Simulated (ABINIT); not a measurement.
SiO2 (P4_32_12), treated twice.

Symmetry: P4_32_12, No. 96, tetragonal system. Conventional cell: a = 4.933 Å, b = 4.933 Å, c = 6.465 Å, α = 90.00°, β = 90.00°, γ = 90.00°. Si has 4 O at 1.62 Å nearest. O has 2 Si at 1.62 Å nearest. Farther neighbours and most contacts between anions are not listed.

```xyz
12
Lattice="4.9329 0.0000 0.0000 0.0000 4.9329 0.0000 0.0000 0.0000 6.4645" Properties=species:S:1:pos:R:3 pbc="T T T"
Si    4.0337    4.0337    3.2323
Si    3.3657    1.5672    1.6161
Si    0.8992    0.8992    0.0000
Si    1.5672    3.3657    4.8484
O     1.3237    1.7984    5.1841
O     0.6681    3.7901    3.5680
O     3.6092    3.1345    1.9518
O     4.2648    1.1428    0.3357
O     3.7901    0.6681    2.8965
O     3.1345    3.6092    4.5127
O     1.1428    4.2648    6.1288
O     1.7984    1.3237    1.2804
```

The cell and positions come from the Crystallography Open Database and are kept as given unless a step says otherwise.

The first (ABINIT, G0W0 on LDA, norm-conserving files, 2×2×2 mesh, 247 bands, screening to 106.1 eV, Godby-Needs plasmon pole) moved the gap on the mesh from 5.52 eV to 8.43 eV.

**Question.** What gap does the second give (ABINIT, evGW on LDA, norm-conserving files, 2×2×2 mesh, 247 bands, screening to 106.1 eV, Godby-Needs plasmon pole, carried to self-consistency)?

9.51 eV, that is +1.07 eV from the first. Updating W too weakens the screening and widens the gap further.

The 2×2×2 mesh is coarse for this cell, which bears on the long-range parts of exchange and screening.

In the updated screening the q = 0 part is built from Kohn-Sham bands under a rigid shift, the other q from the quasiparticle levels.

Measured cost of this study's runs, whether or not they are used above (ABINIT, LDA, SiO2, 12 atoms, cutoff 36 Ha), all on 4 MPI ranks of Arm Neoverse V2, shared host:

| run | k-mesh | bands | screening cutoff | frequencies | runs | wall time |
| --- | --- | --- | --- | --- | --- | --- |
| SCF | 4×4×4 | – | – | – | 1 | 87 s |
| states at fixed density | 2×2×2 | 271 | – | – | 1 | 4.2 min |
| screening | 2×2×2 | 247 | 3.9 Ha | plasmon pole | 1 | 3.4 min |
| G0W0 self-energy | 2×2×2 | 247 | 3.9 Ha | plasmon pole | 1 | 77 s |
| screening, one cycle | 2×2×2 | 247 | 3.9 Ha | plasmon pole | 6 | 57 s to 2.4 min each |
| evGW self-energy, one cycle | 2×2×2 | 247 | 3.9 Ha | plasmon pole | 3 | 9.3 to 9.5 min each |

Each time is that of one step. Some steps read the files of earlier runs, which need not all be listed here.

[Paths, hosts, dates, memory and timing lines, banners, echoed tables and standing remarks are left out of the program output.]

[Logs are printed without paths, hosts, clocks, repeated set-up lines and the standing remarks that a program may print on its own settings, such as how far it seeks lower states.]

[Runs of the session that timed out or met a known fault of the program may be left out.]

[Hosts, paths, dates, database ids (printed as entryN), source tags and the programs' standing remarks are cut or masked in the printed files.]

[G0W0 gaps are taken among the corrected bands and points alone; a level outside them can change the order at an edge.]

[Where the unnamed code stands beside ABINIT at settings called matched, ABINIT's density can come from a denser mesh and the files from another edition; pairs whose starting gaps differed by over 0.03 eV were left out, so agreement reads better than it is.]
